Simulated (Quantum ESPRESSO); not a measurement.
## CdS (Hawleyite): interpolated phonons against the q mesh

Aim: what coarser q meshes make of the phonon bands of CdS (Hawleyite).

Program: Quantum ESPRESSO 7.5. Level of theory: DFT LDA, scalar-relativistic, plane waves, GBRV ultrasoft pseudopotentials. Results are calculated unless marked as measured.

### 1. Set-up

It takes space group F-43m (No. 216, cubic). Conventional cell: a = 5.833 Å, b = 5.833 Å, c = 5.833 Å, α = 90.00°, β = 90.00°, γ = 90.00°. Nearest to Cd lie 4 S at 2.53 Å. S has 4 Cd at 2.53 Å nearest. Farther neighbours and most contacts between anions are not listed.

### 2. A probe with smearing

Before anything dear is run, a loose run with smearing shows whether this is a metal and how far the cell is from rest.

Contents of probe.in:

```
&control
   calculation = 'scf'
   prefix = 'x'
   outdir = './tmp'
   pseudo_dir = './pseudo'
   tprnfor = .true.
   tstress = .true.
   verbosity = 'high'
/
&system
   ibrav = 2
   celldm(1) = 11.02277248
   nat = 2
   ntyp = 2
   ecutwfc = 40.0
   ecutrho = 240.0
   occupations = 'smearing'
   smearing = 'gaussian'
   degauss = 0.01
/
&electrons
   conv_thr = 1.0d-07
   mixing_beta = 0.7
   electron_maxstep = 100
/
ATOMIC_SPECIES
 Cd    112.4140  Cd.upf
 S      32.0600  S.upf
ATOMIC_POSITIONS crystal
 Cd     0.000000000   0.000000000   0.000000000
 S      0.250000000   0.250000000   0.250000000
K_POINTS automatic
 6 6 6 0 0 0
```

Run with:

```sh
$ OMP_NUM_THREADS=1 mpirun -n 4 pw.x -nk 4 -in probe.in > probe.out
```

What it wrote:

```text
[banners, grids, parts of the stress and lines that vanish by symmetry left out]
Program PWSCF v.7.5
     bravais-lattice index     =            2
     lattice parameter (alat)  =      11.0228  a.u.
[...]
kinetic-energy cutoff     =      40.0000  Ry
     charge density cutoff     =     240.0000  Ry
     scf convergence threshold =      1.0E-07
[...]
Exchange-correlation=  SLA  PZ   NOGX NOGC
                           (   1   1   0   0   0   0   0)
[...]
24 Sym. Ops. (no inversion) found
[...]
(     0          1          0      )
                  (     0          0          1      )
[...]
(  0.0000000  1.0000000  0.0000000 )
                  (  0.0000000  0.0000000  1.0000000 )
[...]
(     1          0         -1      )
                  (     0          0         -1      )
[...]
(  0.0000000  1.0000000  0.0000000 )
[...]
(    -1          0          1      )
                  (    -1          0          0      )
[...]
(  0.0000000  0.0000000  1.0000000 )
                  (  0.0000000 -1.0000000  0.0000000 )
[...]
number of k points=    16  Gaussian smearing, width (Ry)=  0.0100
[...]
End of self-consistent calculation
[...]
the Fermi energy is     5.7776 ev
!    total energy              =    -138.69665727 Ry
[...]
convergence has been achieved in   7 iterations
[...]
atom    1 type  1   force =     0.00000000   -0.00000000   -0.00000000
     atom    2 type  2   force =    -0.00000000    0.00000000   -0.00000000
[...]
Total force =     0.000000     Total SCF correction =     0.000000
[...]
total   stress  (Ry/bohr**3)                   (kbar)     P=      -23.72
[...]
XML data file, charge density, pseudopotentials, collected wavefunctions

   JOB DONE.
```

Run time: 2.9 s. Hardware: 4 MPI ranks of INTEL XEON PLATINUM 8581C at 2.10GHz (Emerald Rapids), shared host; 11 s of CPU time.

Read from the output:

```yaml
volume_per_atom: 24.81 Å³
pressure: -2.372 GPa
gap_on_the_k_mesh: 0.8287 eV
```

A gap of 0.83 eV opens on this mesh, so the crystal is taken as an insulator; the start stands at -2.4 GPa.

### 3. Relaxing the cell and atoms

The relaxation runs at a cutoff a fifth above that of the response, since stress converges more slowly with the basis than frequencies do. Forces and stress are brought to rest with tight thresholds.

Contents of relax.in:

```
&control
   calculation = 'vc-relax'
   prefix = 'x'
   outdir = './tmp'
   pseudo_dir = './pseudo'
   tprnfor = .true.
   tstress = .true.
   forc_conv_thr = 2.0d-05
   etot_conv_thr = 1.0d-07
   nstep = 40
/
&system
   ibrav = 2
   celldm(1) = 11.02277248
   nat = 2
   ntyp = 2
   ecutwfc = 48
   ecutrho = 288.0
   occupations = 'fixed'
   nbnd = 11
/
&electrons
   conv_thr = 1.0d-11
   mixing_beta = 0.7
   electron_maxstep = 100
/
&ions
/
&cell
   press_conv_thr = 0.2
/
ATOMIC_SPECIES
 Cd    112.4140  Cd.upf
 S      32.0600  S.upf
ATOMIC_POSITIONS crystal
 Cd     0.000000000   0.000000000   0.000000000
 S      0.250000000   0.250000000   0.250000000
K_POINTS automatic
 8 8 8 0 0 0
```

Run with:

```sh
$ OMP_NUM_THREADS=1 mpirun -n 4 pw.x -nk 4 -in relax.in > relax.out
```

What it wrote:

```text
[banners, grids, parts of the stress and lines that vanish by symmetry left out]
[banner, memory and clock lines left out]
Program PWSCF v.7.5

[...]
kinetic-energy cutoff     =      48.0000  Ry
     charge density cutoff     =     288.0000  Ry
     scf convergence threshold =      1.0E-11
[...]
energy convergence thresh.=      1.0E-07
     force convergence thresh. =      2.0E-05
     press convergence thresh. =      2.0E-01
     Exchange-correlation=  SLA  PZ   NOGX NOGC
                           (   1   1   0   0   0   0   0)
[...]
24 Sym. Ops. (no inversion) found
[...]
number of k points=    29
[...]
End of self-consistent calculation
[...]
highest occupied, lowest unoccupied level (ev):     5.3484    6.1792
!    total energy              =    -138.69735052 Ry
[...]
convergence has been achieved in  11 iterations
[...]
atom    1 type  1   force =    -0.00000000    0.00000000    0.00000000
     atom    2 type  2   force =     0.00000000    0.00000000   -0.00000000
     Total force =     0.000000     Total SCF correction =     0.000000
[...]
total   stress  (Ry/bohr**3)                   (kbar)     P=      -23.23
[...]
number of bfgs steps    =   0
[...]
CELL_PARAMETERS (alat= 11.02277248)
[...]
ATOMIC_POSITIONS (crystal)
Cd               0.0000000000        0.0000000000       -0.0000000000
S                0.2500000000        0.2500000000        0.2500000000
[...]
New effective cutoffs (rho, wfc):  289.51   48.37
[...]
End of self-consistent calculation
[...]
highest occupied, lowest unoccupied level (ev):     5.5034    6.3587
!    total energy              =    -138.69788513 Ry
[...]
convergence has been achieved in   7 iterations
[...]
atom    1 type  1   force =     0.00000000    0.00000000    0.00000000
     atom    2 type  2   force =     0.00000000   -0.00000000    0.00000000
     Total force =     0.000000     Total SCF correction =     0.000000
[...]
total   stress  (Ry/bohr**3)                   (kbar)     P=      -16.52
[...]
number of bfgs steps    =   1
[...]
CELL_PARAMETERS (alat= 11.02277248)
[...]
ATOMIC_POSITIONS (crystal)
Cd               0.0000000000        0.0000000000       -0.0000000000
S                0.2500000000        0.2500000000        0.2500000000
[...]
New effective cutoffs (rho, wfc):  292.98   48.95
[...]
End of self-consistent calculation
[...]
highest occupied, lowest unoccupied level (ev):     5.7416    6.6332
!    total energy              =    -138.69832413 Ry
[...]
convergence has been achieved in  10 iterations
[...]
atom    1 type  1   force =    -0.00000000   -0.00000000    0.00000000
     atom    2 type  2   force =     0.00000000    0.00000000   -0.00000000
     Total force =     0.000000     Total SCF correction =     0.000000
[...]
total   stress  (Ry/bohr**3)                   (kbar)     P=       -5.65
[...]
number of bfgs steps    =   2
[...]
CELL_PARAMETERS (alat= 11.02277248)
[...]
ATOMIC_POSITIONS (crystal)
[...]
New effective cutoffs (rho, wfc):  294.78   49.25
[...]
End of self-consistent calculation
[...]
highest occupied, lowest unoccupied level (ev):     5.8659    6.7758
!    total energy              =    -138.69837874 Ry
[...]
convergence has been achieved in  10 iterations
[...]
atom    1 type  1   force =    -0.00000000    0.00000000   -0.00000000
     atom    2 type  2   force =     0.00000000   -0.00000000    0.00000000
     Total force =     0.000000     Total SCF correction =     0.000000
[...]
total   stress  (Ry/bohr**3)                   (kbar)     P=        0.29
[...]
number of bfgs steps    =   3
[...]
CELL_PARAMETERS (alat= 11.02277248)
[...]
ATOMIC_POSITIONS (crystal)
[...]
New effective cutoffs (rho, wfc):  294.69   49.23
[...]
End of self-consistent calculation
[...]
highest occupied, lowest unoccupied level (ev):     5.8599    6.7689
!    total energy              =    -138.69837888 Ry
[...]
convergence has been achieved in   6 iterations
[...]
atom    1 type  1   force =     0.00000000    0.00000000    0.00000000
     atom    2 type  2   force =    -0.00000000   -0.00000000   -0.00000000
     Total force =     0.000000     Total SCF correction =     0.000000
[...]
total   stress  (Ry/bohr**3)                   (kbar)     P=       -0.01
[...]
number of bfgs steps    =   4
[...]
small trust_radius: resetting bfgs history
[...]
CELL_PARAMETERS (alat= 11.02277248)
[...]
ATOMIC_POSITIONS (crystal)
[...]
New effective cutoffs (rho, wfc):  294.70   49.23
[...]
End of self-consistent calculation
[...]
highest occupied, lowest unoccupied level (ev):     5.8599    6.7690
!    total energy              =    -138.69837888 Ry
[...]
convergence has been achieved in   2 iterations
[...]
atom    1 type  1   force =    -0.00000000    0.00000000    0.00000000
     atom    2 type  2   force =     0.00000000   -0.00000000   -0.00000000
     Total force =     0.000000     Total SCF correction =     0.000000
[...]
total   stress  (Ry/bohr**3)                   (kbar)     P=       -0.00
[...]
bfgs converged in   6 scf cycles and   5 bfgs steps
[...]
End of BFGS Geometry Optimization
     Final enthalpy           =    -138.6983788794 Ry
     File ./tmp/x.bfgs deleted, as requested
[...]
CELL_PARAMETERS (alat= 11.02277248)
[...]
ATOMIC_POSITIONS (crystal)
Cd               0.0000000000       -0.0000000000        0.0000000000
S                0.2500000000        0.2500000000        0.2500000000
[...]
Final scf calculation at the relaxed structure.
[...]
kinetic-energy cutoff     =      48.0000  Ry
     charge density cutoff     =     288.0000  Ry
     scf convergence threshold =      1.0E-13
[...]
press convergence thresh. =      2.0E-01
     Exchange-correlation=  SLA  PZ   NOGX NOGC
                           (   1   1   0   0   0   0   0)
[...]
24 Sym. Ops. (no inversion) found
[...]
number of k points=    29
[...]
c_bands:  1 eigenvalues not converged
     c_bands:  1 eigenvalues not converged
     c_bands:  1 eigenvalues not converged
[...]
c_bands:  3 eigenvalues not converged
[...]
End of self-consistent calculation
[...]
highest occupied, lowest unoccupied level (ev):     5.8600    6.7689
!    total energy              =    -138.69815092 Ry
[...]
convergence has been achieved in  15 iterations
[...]
atom    1 type  1   force =     0.00000000    0.00000000   -0.00000000
     atom    2 type  2   force =     0.00000000    0.00000000   -0.00000000
     Total force =     0.000000     Total SCF correction =     0.000000
[...]
total   stress  (Ry/bohr**3)                   (kbar)     P=        1.16
[...]
XML data file, charge density, pseudopotentials, collected wavefunctions
```

Wall time 22 s (4 MPI ranks); 87 s of CPU time.

Step by step:

```csv
step,energy less that of the first step (eV),largest force (eV/Å),pressure (GPa),volume (Å³)
1,0.0000,0.0000,-2.32,49.62
2,-0.0073,0.0000,-1.65,49.03
3,-0.0132,0.0000,-0.57,48.16
4,-0.0140,0.0000,0.03,47.72
5,-0.0140,0.0000,0.00,47.74
6,-0.0140,0.0000,0.00,47.74
7,-0.0109,0.0000,0.12,47.74
```

```csv
"conventional cell, symmetrised",before,after,change
a (Å),5.833,5.759,-1.3 %
b (Å),5.833,5.759,-1.3 %
c (Å),5.833,5.759,-1.3 %
volume (Å³/atom),24.81,23.87,-3.8 %
```

The relaxed structure:

```cif
data_structure
_symmetry_space_group_name_H-M 'P 1'
_symmetry_Int_Tables_number 1
_cell_length_a 4.0720
_cell_length_b 4.0720
_cell_length_c 4.0720
_cell_angle_alpha 60.000
_cell_angle_beta 60.000
_cell_angle_gamma 60.000
_cell_volume 47.74
loop_
_atom_site_label
_atom_site_type_symbol
_atom_site_fract_x
_atom_site_fract_y
_atom_site_fract_z
_atom_site_occupancy
Cd1 Cd 0.00000 0.00000 0.00000 1
S2 S 0.25000 0.25000 0.25000 1
```

The last row of the table of steps is pw.x's closing run on a basis chosen anew for the final cell, so its energy can jump.

Numbers from this step:

| Property | Result |
| --- | --- |
| volume per atom | 23.87 Å³ |
| pressure | 0.1160 GPa |
| gap on the k-mesh | 0.9089 eV |

The volume changes by -3.8 % from the cell with which this run began.

### 4. Relaxation

A variable-cell run keeps the plane waves of its start, so its end shows a stress on a fresh basis; a second run from that cell removes it.

relax.in: that of step 3 with these lines changed.

```diff
@@ -13,3 +13,3 @@
    ibrav = 2
-   celldm(1) = 11.02277248
+   celldm(1) = 10.88227208
    nat = 2
```

What it wrote:

```text
[banners, grids, parts of the stress and lines that vanish by symmetry left out]
[banner, memory and clock lines left out]
Program PWSCF v.7.5

[...]
kinetic-energy cutoff     =      48.0000  Ry
     charge density cutoff     =     288.0000  Ry
     scf convergence threshold =      1.0E-11
[...]
energy convergence thresh.=      1.0E-07
     force convergence thresh. =      2.0E-05
     press convergence thresh. =      2.0E-01
     Exchange-correlation=  SLA  PZ   NOGX NOGC
                           (   1   1   0   0   0   0   0)
[...]
24 Sym. Ops. (no inversion) found
[...]
number of k points=    29
[...]
c_bands:  1 eigenvalues not converged
[...]
End of self-consistent calculation
[...]
highest occupied, lowest unoccupied level (ev):     5.8600    6.7689
!    total energy              =    -138.69815092 Ry
[...]
press convergence thresh. =      2.0E-01
     Exchange-correlation=  SLA  PZ   NOGX NOGC
                           (   1   1   0   0   0   0   0)
[...]
24 Sym. Ops. (no inversion) found
[...]
number of k points=    29
[...]
c_bands:  1 eigenvalues not converged
     c_bands:  1 eigenvalues not converged
[...]
c_bands:  2 eigenvalues not converged
[...]
End of self-consistent calculation
[...]
highest occupied, lowest unoccupied level (ev):     5.8363    6.7419
!    total energy              =    -138.69816048 Ry
[...]
convergence has been achieved in  16 iterations
[...]
atom    1 type  1   force =     0.00000000   -0.00000000    0.00000000
     atom    2 type  2   force =     0.00000000    0.00000000    0.00000000
     Total force =     0.000000     Total SCF correction =     0.000000
[...]
total   stress  (Ry/bohr**3)                   (kbar)     P=       -0.03
[...]
XML data file, charge density, pseudopotentials, collected wavefunctions
```

Run time: 17 s. Hardware: 4 MPI ranks; 68 s of CPU time.

Little changed from the start: no atom moved by 0.005 Å and no cell edge by 0.1 %.

This step gave:

| Item | Value |
| --- | --- |
| volume per atom | 23.91 Å³ |
| pressure | -0.003000 GPa |
| gap on the k-mesh | 0.9056 eV |

### 5. Self-consistent run for the response

The response is built on this ground state, so it is converged far tighter than an energy would need. With a gap, occupations are fixed, which also allows the response to an electric field.

Contents of scf.in:

```
&control
   calculation = 'scf'
   prefix = 'x'
   outdir = './tmp'
   pseudo_dir = './pseudo'
   tprnfor = .true.
   tstress = .true.
/
&system
   ibrav = 2
   celldm(1) = 10.88856425
   nat = 2
   ntyp = 2
   ecutwfc = 40.0
   ecutrho = 240.0
   occupations = 'fixed'
   nbnd = 11
/
&electrons
   conv_thr = 1.0d-12
   mixing_beta = 0.7
   electron_maxstep = 100
/
ATOMIC_SPECIES
 Cd    112.4140  Cd.upf
 S      32.0600  S.upf
ATOMIC_POSITIONS crystal
 Cd     0.000000000   0.000000000   0.000000000
 S      0.250000000   0.250000000   0.250000000
K_POINTS automatic
 8 8 8 0 0 0
```

Run with:

```sh
$ OMP_NUM_THREADS=1 mpirun -n 4 pw.x -nk 4 -in scf.in > scf.out
```

What it wrote:

```text
[banners, grids, parts of the stress and lines that vanish by symmetry left out]
[banner, memory and clock lines left out]
Program PWSCF v.7.5

[...]
kinetic-energy cutoff     =      40.0000  Ry
     charge density cutoff     =     240.0000  Ry
     scf convergence threshold =      1.0E-12
[...]
Exchange-correlation=  SLA  PZ   NOGX NOGC
                           (   1   1   0   0   0   0   0)
[...]
24 Sym. Ops. (no inversion) found
[...]
number of k points=    29
[...]
c_bands:  1 eigenvalues not converged
[...]
End of self-consistent calculation
[...]
highest occupied, lowest unoccupied level (ev):     5.8365    6.7419
!    total energy              =    -138.69767418 Ry
[...]
convergence has been achieved in  13 iterations
[...]
atom    1 type  1   force =    -0.00000000    0.00000000   -0.00000000
     atom    2 type  2   force =     0.00000000    0.00000000    0.00000000
     Total force =     0.000000     Total SCF correction =     0.000000
[...]
total   stress  (Ry/bohr**3)                   (kbar)     P=       -0.21
[...]
XML data file, charge density, pseudopotentials, collected wavefunctions
```

The job ended after 4.3 s (4 MPI ranks).

This step gave:

```
pressure          : -0.021 GPa
gap on the k-mesh : 0.9054 eV
```

The cell stands at -0.021 GPa, close enough for phonons.

(Part 1 of 4 ends here.)

[Host names and launcher messages were left out of these logs when they were recorded.]

[Logs are printed without paths, hosts, clocks, repeated set-up lines and the standing remarks that a program may print on its own settings, such as how far it seeks lower states.]

[Hosts, paths, dates, database ids (printed as entryN), source tags and the programs' standing remarks are cut or masked in the printed files.]
